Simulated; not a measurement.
Planning a run of the program on KH2N (P2_1/m). The input:

```yaml
crystal:
  lattice:
    - [9.172, 0.0, 0.0]
    - [0.0, 7.808, 0.0]
    - [-0.6288733374, 0.0, 6.191142651]
  atoms:
    - { symbol: K, position: [0.114, 0.125, 0.295] }
    - { symbol: K, position: [0.386, 0.375, 0.705] }
    - { symbol: H, position: [0.145, 0.02, 0.88] }
    - { symbol: H, position: [0.355, 0.27, 0.12] }
    - { symbol: H, position: [0.355, 0.48, 0.12] }
    - { symbol: H, position: [0.145, 0.23, 0.88] }
    - { symbol: "N", position: [0.1445, 0.125, 0.778] }
    - { symbol: "N", position: [0.3555, 0.375, 0.222] }
    - { symbol: K, position: [0.114, 0.625, 0.295] }
    - { symbol: K, position: [0.386, 0.875, 0.705] }
    - { symbol: H, position: [0.145, 0.52, 0.88] }
    - { symbol: H, position: [0.355, 0.77, 0.12] }
    - { symbol: H, position: [0.355, 0.98, 0.12] }
    - { symbol: H, position: [0.145, 0.73, 0.88] }
    - { symbol: "N", position: [0.1445, 0.625, 0.778] }
    - { symbol: "N", position: [0.3555, 0.875, 0.222] }
    - { symbol: K, position: [0.614, 0.125, 0.295] }
    - { symbol: K, position: [0.886, 0.375, 0.705] }
    - { symbol: H, position: [0.645, 0.02, 0.88] }
    - { symbol: H, position: [0.855, 0.27, 0.12] }
    - { symbol: H, position: [0.855, 0.48, 0.12] }
    - { symbol: H, position: [0.645, 0.23, 0.88] }
    - { symbol: "N", position: [0.6445, 0.125, 0.778] }
    - { symbol: "N", position: [0.8555, 0.375, 0.222] }
    - { symbol: K, position: [0.614, 0.625, 0.295] }
    - { symbol: K, position: [0.886, 0.875, 0.705] }
    - { symbol: H, position: [0.645, 0.52, 0.88] }
    - { symbol: H, position: [0.855, 0.77, 0.12] }
    - { symbol: H, position: [0.855, 0.98, 0.12] }
    - { symbol: H, position: [0.645, 0.73, 0.88] }
    - { symbol: "N", position: [0.6445, 0.625, 0.778] }
    - { symbol: "N", position: [0.8555, 0.875, 0.222] }
kpoints:
  mp_grid: { grid: [1, 2, 2] }
hamiltonian:
  xc: lda
scf:
  occupations: { method: fixed }
gw:
  n_empty_bands: 464
  ecut_chi: 60.0
  qp_bands: [v1, c1]
  qp_kpoints: band_edges
  screening: { model: contour_deformation }
```

```sh
dft run input.yaml --threads 16 --pin off --max-ram 36864MiB --backend cpu --events-out ev --progress --plain --runs-dir out
```

Q: How long will it take on 16 threads of Arm Neoverse V2, shared host, and how much memory?

It took 23 s; on shared hardware allow 12 s to 47 s. Peak host memory was 3.9 GiB. The sizes that set the cost: 8653 plane waves a state, 4 irreducible k points, 528 bands summed, 465 plane waves in the screening and 7 SCF cycles.

The screening grows as filled bands × empty bands × pairs of k points, times the square of the screening basis for the matrix.

[Paths, hosts, dates, memory and timing lines, banners, echoed tables and standing remarks are left out of the program output.]

[Logs are printed without paths, hosts, clocks, repeated set-up lines and the standing remarks that a program may print on its own settings, such as how far it seeks lower states.]

[Runs of the session that timed out or met a known fault of the program may be left out.]

[Cells called generated may have been cut or substituted from an entry of the Crystallography Open Database or the Materials Project.]

[Hosts, paths, dates, database ids (printed as entryN), source tags and the programs' standing remarks are cut or masked in the printed files.]
